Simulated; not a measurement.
# CaTiO3 (Perovskite): a sound gap and some common mistakes

How do typical input mistakes show in the output? The test case is CaTiO3 (Perovskite).

Calculated with an electronic-structure code; DFT, LDA, plane waves, PAW.

**1. Set-up**

Symmetry: Pnma, No. 62, orthorhombic system. The conventional cell has a = 5.440 Å, b = 7.639 Å, c = 5.380 Å, α = 90.00°, β = 90.00°, γ = 90.00°. Ca has 10 O at 2.36 to 3.05 Å nearest. Ti has 6 O at 1.95 to 1.96 Å nearest. O has 2 Ti at 1.95 Å and 4 Ca at 2.36 to 3.05 Å nearest. Nearest to O lie 2 Ti at 1.96 Å and 3 Ca at 2.38 to 2.66 Å. Farther neighbours and most contacts between anions are not listed.

The cell and positions come from the Crystallography Open Database and are kept as given unless a step says otherwise. The default PAW set here is soft_2. Its files were made with PBE.

**2. The sound run: LDA bands**

Levels along a band path, at the cheap level, show where the edges lie and whether the meshes to come will hold them.

Contents of input.yaml:

```yaml
crystal:
  lattice:
    - [5.44, 0.0, 0.0]
    - [0.0, 7.639, 0.0]
    - [0.0, 0.0, 5.38]
  atoms:
    - { symbol: Ca, position: [0.0356, 0.25, 0.00648] }
    - { symbol: Ca, position: [0.9644, 0.75, 0.99352] }
    - { symbol: Ca, position: [0.4644, 0.75, 0.50648] }
    - { symbol: Ca, position: [0.5356, 0.25, 0.49352] }
    - { symbol: Ti, position: [0.5, 0.0, 0.0] }
    - { symbol: Ti, position: [0.5, 0.5, 0.0] }
    - { symbol: Ti, position: [0.0, 0.0, 0.5] }
    - { symbol: Ti, position: [0.0, 0.5, 0.5] }
    - { symbol: O, position: [0.9839, 0.25, 0.5711] }
    - { symbol: O, position: [0.0161, 0.75, 0.4289] }
    - { symbol: O, position: [0.5161, 0.75, 0.0711] }
    - { symbol: O, position: [0.4839, 0.25, 0.9289] }
    - { symbol: O, position: [0.2888, 0.0373, 0.2897] }
    - { symbol: O, position: [0.7112, 0.5373, 0.7103] }
    - { symbol: O, position: [0.2112, 0.9627, 0.7897] }
    - { symbol: O, position: [0.7888, 0.4627, 0.2103] }
    - { symbol: O, position: [0.7112, 0.9627, 0.7103] }
    - { symbol: O, position: [0.2888, 0.4627, 0.2897] }
    - { symbol: O, position: [0.7888, 0.0373, 0.2103] }
    - { symbol: O, position: [0.2112, 0.5373, 0.7897] }
kpoints:
  mp_grid: { grid: [4, 4, 4] }
  band_path:
    path:
      - [[0.0, 0.0, 0.0], [0.5, 0.0, 0.0], [0.5, 0.5, 0.0], [0.0, 0.5, 0.0], [0.0, 0.0, 0.0], [0.0, 0.0, 0.5], [0.5, 0.0, 0.5], [0.5, 0.5, 0.5], [0.0, 0.5, 0.5], [0.0, 0.0, 0.5]]
      - [[0.5, 0.0, 0.0], [0.5, 0.0, 0.5]]
      - [[0.0, 0.5, 0.0], [0.0, 0.5, 0.5]]
      - [[0.5, 0.5, 0.0], [0.5, 0.5, 0.5]]
    npoints: 10
hamiltonian:
  xc: lda
scf:
  occupations: { method: fermi_dirac, width: 0.02 }
  n_extra_bands: 10
output:
  eigenvalues: true
```

The run is started by

```bash
> dft run input.yaml --threads 24 --pin off --max-ram 82944MiB --backend cuda --events-out ev --progress --plain --runs-dir out --devices 1 --max-vram 78GiB
```

Numbers of over 12 decimals in the logs are rounded to 6 here.

The program printed:

```text
scf.n_extra_bands = 10 over 80 filled bands (N_el = 160.0): the run solves 90 bands
GPUs: using 1 of 1 available (devices: 1).
Engine: dft, aarch64-unknown-linux-gnu
Pseudopotentials: kind: paw
Pseudopotential: Ca, paw, valence charge 10, recommended cutoff 420 eV (normal), Ca.paw
Pseudopotential: Ti, paw, valence charge 12, recommended cutoff 420 eV (normal), Ti.paw
Pseudopotential: O, paw, valence charge 6, recommended cutoff 420 eV (normal), O.paw
Functional definition: SPW92
  exchange = slater_x
  correlation = pw_c
device memory: the entry about to start is reckoned to put 5.9 GiB on a device that reports 155.9 GiB free (of which the cap on the GPU budget leaves the run 78.0 GiB)
GPU FFT provider: cuFFT
GPU libraries: cuBLAS 13.8.1, cuFFT 12.4.0, cuSOLVER 12.3.2
GPU matrix products: emulated (plane waves: as basis.precision tells), large ones in fixed point in workspaces of 1.00 GiB
Crystal: 20 atoms, lattice volume = 223.572 Å³
Basis set: ecut = 420 eV, 4351 PW (Γ)
Bands: 90, of which v1, the nominal top of the filled ones, is band 80 counted from 1 (79 counted from 0)
Symmetry: 8 space group operations
Space group: Pnma (ITA 62), of the structure as read, at distance tolerance 6.1e-5 Å
k-points: 27 of 64
Non-local potential: Ca, projectors of the file, l = 0: 3, l = 1: 2, l = 2: 2
Non-local potential: Ti, projectors of the file, l = 0: 3, l = 1: 2, l = 2: 3, l = 3: 1
Non-local potential: O, projectors of the file, l = 0: 2, l = 1: 2, l = 2: 1
PAW form: soft (Blöchl's): semilocal exchange-correlation on the pseudo side does not see the compensation charge
PAW frozen core: Ca, regenerated for the run's functional, and the local potential with it (the file was generated under x = pbe(κ = 0.804, μ = 0.219515), c = pbe(β = 0.066725))
PAW frozen core: Ti, regenerated for the run's functional, and the local potential with it (the file was generated under x = pbe(κ = 0.804, μ = 0.219515), c = pbe(β = 0.066725))
PAW frozen core: O, regenerated for the run's functional, and the local potential with it (the file was generated under x = pbe(κ = 0.804, μ = 0.219515), c = pbe(β = 0.066725))
PAW one-centre angular grid: Ca, 110 points (default); XC on 64 Gauss nodes
PAW one-centre angular grid: Ti, 590 points (default); XC on 64 Gauss nodes
PAW one-centre angular grid: O, 110 points (default); XC on 64 Gauss nodes
Initial density: superposition of atomic densities (neutral atoms: chi_scale 0, normalization atom), corrected by the library's trained network
Initial wavefunctions: pseudopotential atomic-orbital guess
GPU buffer pool allocated for 77760 grid points (all kernels)
GPU transforms: local potential and band sums: pruned to the plane-wave sphere, on 40×54×36
Functional: x = slater, c = lda
SCF iter   1: F=—  HF=-23590.740346 eV  |F-HF|=—  |Δ(HF+E_count)|=         —  Δρ=2.04e-2  dr2=8.78e-1  ethr=1.77e-3  ⟨swp⟩=6.7  Hψ=10289  notcnv=0
preconditioner: auto → Resta (q_TF=auto, 2.580 Å⁻¹)  ε∞=6.5  [insulator: Δε(μ)=2.080 eV  Ē_g=11.630 eV  σ=0.020 eV  W_gap=1.00  n_scr=58 (ndim 8)  ℏωp=27.2 eV  f_vac=0.000  D(μ)=0.00/eV (n_scr^D=0)  ε∞_Penn≈6.5]
SCF iter   2: F=—  HF=-23590.559363 eV  |F-HF|=—  |Δ(HF+E_count)|=   1.81e-1  Δρ=4.94e-3  dr2=5.00e-2  ethr=5.49e-4  ⟨swp⟩=2.0  Hψ=4125  notcnv=0
SCF iter   3: F=—  HF=-23590.549732 eV  |F-HF|=—  |Δ(HF+E_count)|=   9.63e-3  Δρ=1.98e-3  dr2=5.44e-3  ethr=3.12e-5  ⟨swp⟩=2.0  Hψ=3633  notcnv=0
SCF iter   4: F=—  HF=-23590.549015 eV  |F-HF|=—  |Δ(HF+E_count)|=   7.16e-4  Δρ=2.11e-4  dr2=6.08e-5  ethr=3.40e-6  ⟨swp⟩=2.8  Hψ=4494  notcnv=0
SCF iter   5: F=—  HF=-23590.548433 eV  |F-HF|=—  |Δ(HF+E_count)|=   5.82e-4  Δρ=4.50e-5  dr2=5.01e-6  ethr=3.80e-8  ⟨swp⟩=1.1  Hψ=2492  notcnv=0
SCF iter   6: F=—  HF=-23590.548434 eV  |F-HF|=—  |Δ(HF+E_count)|=   7.33e-7  Δρ=1.20e-5  dr2=2.86e-7  ethr=3.13e-9  ⟨swp⟩=2.0  Hψ=3350  notcnv=0
SCF iter   7: F=-23590.548434 eV  HF=-23590.548434 eV  |F-HF|=3.50e-8  |Δ(HF+E_count)|=   2.49e-8  Δρ=5.31e-6  dr2=4.79e-8  ethr=6.25e-11  ⟨swp⟩=4.1  Hψ=6938  notcnv=0
SCF 1 converged in 7 iterations: F = -23590.548434 eV  dr2 = 4.79e-8
[...]
device memory: the entry about to start is reckoned to put 23.5 GiB on a device that reports 150.3 GiB free (of which the cap on the GPU budget leaves the run 78.0 GiB)
NSCF: frozen V_eff on 124 k-points, pencils in batches of 32, up to order 396
SCF converged after 7 iterations
Free energy (F): -23590.548434 eV
Harris-Foulkes:  -23590.548434 eV  (|F-HF|=3.50e-8)
Internal energy: -23590.548434 eV  (E = F + TS)
E sigma→0 (E₀):  -23590.548434 eV
Fermi energy:    9.842584 eV
--- Per-component energies (eV) ---
  E_band       = -1101.408500
  E_kinetic    = 4299.419802
  E_local      = -9485.328327  (includes V_loc(G=0)·N_el)
  E_nonlocal   = 889.201626
  E_hartree    = 3435.712728
  E_xc         = -1810.910487
  E_vxc        = -2302.936131  (∫ρ·V_xc dr)
  E_paw        = -9014.478541  (= ΣΔE_a)
  E_vpaw       = -1373.224474  (= ΣTr[D̂ρ^β])
  E_aug_tail   = 0.030552  (compensation charges beyond the density's cutoff)
  E_ewald      = -11907.795309
  E_core_change = 3.599522  (= ΣΔE_core)
  E_smearing   = -0.000000  (= −TS)
  E_closure    = -0.000000  (closes the sum)
  Σ components = -23590.548434   (vs F -23590.548434, Δ=0.00e0)
--- Band table (eV; the first three rows and the last of 27) ---
  k-point 0: bands = [... 76 lower, 8.5840, 8.6154, 8.6402, 8.6686, 11.0059, 11.0129, 11.0941, 11.2327, ... 6 higher]
  k-point 1: bands = [... 76 lower, 8.4747, 8.5102, 8.5127, 8.5842, 11.3227, 11.3657, 11.5284, 11.6444, ... 6 higher]
  k-point 2: bands = [... 76 lower, 8.2440, 8.2440, 8.3980, 8.3980, 11.9635, 11.9635, 11.9994, 11.9994, ... 6 higher]
  k-point 26: bands = [... 76 lower, 8.3351, 8.3351, 8.3351, 8.3351, 11.9967, 11.9967, 11.9967, 11.9967, ... 6 higher]
```

The job ended after 3.4 s (1 × NVIDIA GB200 (shared by 2 runs) with 24 threads of Arm Neoverse V2, shared host; peak memory 1.1 GiB).

Reading the cycles: dr2 is the Hartree energy of the density residual (eV), the measure of convergence; HF is the Harris–Foulkes estimate of the energy, which meets the free energy F at convergence.

This step gave:

```
filled bands         : 80
gap                  : 2.337 eV
valence top at       : Γ
conduction bottom at : Γ
least direct gap     : 2.337 eV
```

The gap is direct, at Γ.

**3. Faulty input 1**

input.yaml: that of step 2 with these lines changed.

```diff
@@ -30,7 +30,11 @@
     path:
-      - [[0.0, 0.0, 0.0], [0.5, 0.0, 0.0], [0.5, 0.5, 0.0], [0.0, 0.5, 0.0], [0.0, 0.0, 0.0], [0.0, 0.0, 0.5], [0.5, 0.0, 0.5], [0.5, 0.5, 0.5], [0.0, 0.5, 0.5], [0.0, 0.0, 0.5]]
-      - [[0.5, 0.0, 0.0], [0.5, 0.0, 0.5]]
-      - [[0.0, 0.5, 0.0], [0.0, 0.5, 0.5]]
-      - [[0.5, 0.5, 0.0], [0.5, 0.5, 0.5]]
-    npoints: 10
+      - [0.0, 0.0, 0.0]
+      - [0.5, 0.0, 0.0]
+      - [0.5, 0.5, 0.0]
+      - [0.0, 0.5, 0.0]
+      - [0.0, 0.0, 0.5]
+      - [0.5, 0.0, 0.5]
+      - [0.5, 0.5, 0.5]
+      - [0.0, 0.5, 0.5]
+    npoints: 1
 hamiltonian:
@@ -38,5 +42,7 @@
 scf:
-  occupations: { method: fermi_dirac, width: 0.02 }
+  occupations: { method: fermi_dirac, width: 0.05 }
   n_extra_bands: 10
+  max_iter: 60
 output:
   eigenvalues: true
+total_charge: 1
```

The program printed:

```text
[...]
GPUs: using 1 of 1 available (devices: 1).
[...]
GPU FFT provider: cuFFT
GPU libraries: cuBLAS 13.8.1, cuFFT 12.4.0, cuSOLVER 12.3.2
[...]
Crystal: 20 atoms, lattice volume = 223.572 Å³
Basis set: ecut = 420 eV, 4351 PW (Γ)
Bands: 90, of which v1, the nominal top of the filled ones, is band 80 counted from 1 (79 counted from 0)
Symmetry: 8 space group operations
[...]
k-points: 27 of 64
[...]
GPU buffer pool allocated for 77760 grid points (all kernels)
[...]
SCF iter   1: F=—  HF=-23599.551368 eV  |F-HF|=—  |Δ(HF+E_count)|=         —  Δρ=2.85e-2  dr2=2.23e0  ethr=1.77e-3  ⟨swp⟩=6.0  Hψ=9853  notcnv=0
[...]
SCF iter   8: F=-23599.154552 eV  HF=-23599.154552 eV  |F-HF|=1.53e-8  |Δ(HF+E_count)|=   5.68e-8  Δρ=2.63e-6  dr2=2.94e-8  ethr=6.29e-11  ⟨swp⟩=3.1  Hψ=6000  notcnv=0
SCF 1 converged in 8 iterations: F = -23599.154552 eV  dr2 = 2.94e-8
[...]
NSCF: frozen V_eff on 8 k-points
SCF converged after 8 iterations
Free energy (F): -23599.154552 eV
[...]
Internal energy: -23599.047850 eV  (E = F + TS)
E sigma→0 (E₀):  -23599.101201 eV
Entropy (-TS):   -0.106701 eV (-5.335 meV/atom)
Fermi energy:    8.480618 eV
[...]
--- Band table (eV; the first three rows and the last of 27) ---
  k-point 0: bands = [... 76 lower, 8.4573, 8.4858, 8.5084, 8.5378, 10.9706, 10.9735, 11.0568, 11.1907, ... 6 higher]
  k-point 1: bands = [... 76 lower, 8.3594, 8.3925, 8.3928, 8.4550, 11.2778, 11.3169, 11.4844, 11.5939, ... 6 higher]
  k-point 2: bands = [... 76 lower, 8.1239, 8.1239, 8.2811, 8.2811, 11.9053, 11.9053, 11.9357, 11.9357, ... 6 higher]
  k-point 26: bands = [... 76 lower, 8.2135, 8.2135, 8.2135, 8.2135, 11.9339, 11.9339, 11.9339, 11.9339, ... 6 higher]
```

Run time: 1.7 s. Hardware: 1 × NVIDIA GB200 (shared by 2 runs) with 24 threads; peak memory 1.1 GiB.

It printed:

* Fermi energy: 8.481 eV

Question: What is the fault?

The run ended normally, though the input holds a fault or crude settings.

The fault: a charged cell. The added or removed charge fills or empties states, and the cell is no longer the neutral crystal; it is another system.

**4. Faulty input 2**

input.yaml: that of step 3 with these lines changed.

```diff
@@ -42,3 +42,3 @@
 scf:
-  occupations: { method: fermi_dirac, width: 0.05 }
+  occupations: { method: fermi_dirac, width: 0.02 }
   n_extra_bands: 10
@@ -47,2 +47,3 @@
   eigenvalues: true
-total_charge: 1
+basis:
+  ecutwfc: 100
```

The program printed:

```text
Warning: basis.ecutwfc = 100 eV is below the records' recommended 420 eV, and the density's cutoff is lower with it unless basis.ecutrho_ratio is high enough to keep the records' density cutoff: compare with a run at a higher cutoff
[...]
GPUs: using 1 of 1 available (devices: 1).
[...]
GPU FFT provider: cuFFT
GPU libraries: cuBLAS 13.8.1, cuFFT 12.4.0, cuSOLVER 12.3.2
[...]
Crystal: 20 atoms, lattice volume = 223.572 Å³
Basis set: ecut = 100 eV, 513 PW (Γ)
Bands: 90, of which v1, the nominal top of the filled ones, is band 80 counted from 1 (79 counted from 0)
Symmetry: 8 space group operations
[...]
k-points: 27 of 64
[...]
GPU buffer pool allocated for 8100 grid points (all kernels)
[...]
SCF iter   1: F=—  HF=-22802.643533 eV  |F-HF|=—  |Δ(HF+E_count)|=         —  Δρ=6.14e-1  dr2=5.06e2  ethr=1.77e-3  ⟨swp⟩=7.4  Hψ=11111  notcnv=0
[...]
SCF iter   9: F=-22477.900768 eV  HF=-22477.900768 eV  |F-HF|=2.08e-9  |Δ(HF+E_count)|=   1.41e-8  Δρ=1.03e-6  dr2=4.19e-9  ethr=3.77e-11  ⟨swp⟩=1.0  Hψ=5882  notcnv=0
SCF 1 converged in 9 iterations: F = -22477.900768 eV  dr2 = 4.19e-9
[...]
SCF converged after 9 iterations
Free energy (F): -22477.900768 eV
[...]
Internal energy: -22477.900768 eV  (E = F + TS)
E sigma→0 (E₀):  -22477.900768 eV
Fermi energy:    13.700929 eV
[...]
--- Band table (eV; the first three rows and the last of 27) ---
  k-point 0: bands = [... 76 lower, 12.2817, 12.5225, 12.5508, 12.5511, 14.3122, 14.5648, 14.5696, 14.6981, ... 6 higher]
  k-point 1: bands = [... 76 lower, 12.0240, 12.0863, 12.6603, 13.0148, 14.6800, 14.9950, 15.0495, 15.1634, ... 6 higher]
  k-point 2: bands = [... 76 lower, 12.0507, 12.0507, 12.2221, 12.2221, 15.3967, 15.3967, 16.0392, 16.0392, ... 6 higher]
  k-point 26: bands = [... 76 lower, 12.0426, 12.0426, 12.0426, 12.0426, 15.6170, 15.6170, 15.6170, 15.6170, ... 6 higher]
```

The job ended after 2.1 s (1 × NVIDIA GB200 (shared by 2 runs) with 24 threads; peak memory 1 GiB).

It printed:

- Fermi energy: 13.70 eV
- gap: 1.249 eV
- least direct gap: 1.665 eV

Q: What is the fault?

The run ended normally, though the input holds a fault or crude settings.

The fault: cutoff far too low. The basis can't hold the pseudo-orbitals, so levels and energy are far off. The gap by band count reads 1.25 eV against 2.34 eV.

[end of part 1 of 2]

[Paths, hosts, dates, memory and timing lines, banners, echoed tables and standing remarks are left out of the program output.]

[Logs are printed without paths, hosts, clocks, repeated set-up lines and the standing remarks that a program may print on its own settings, such as how far it seeks lower states.]

[Runs of the session that timed out or met a known fault of the program may be left out.]

[Cells called generated may have been cut or substituted from an entry of the Crystallography Open Database or the Materials Project.]

[Hosts, paths, dates, database ids (printed as entryN), source tags and the programs' standing remarks are cut or masked in the printed files.]
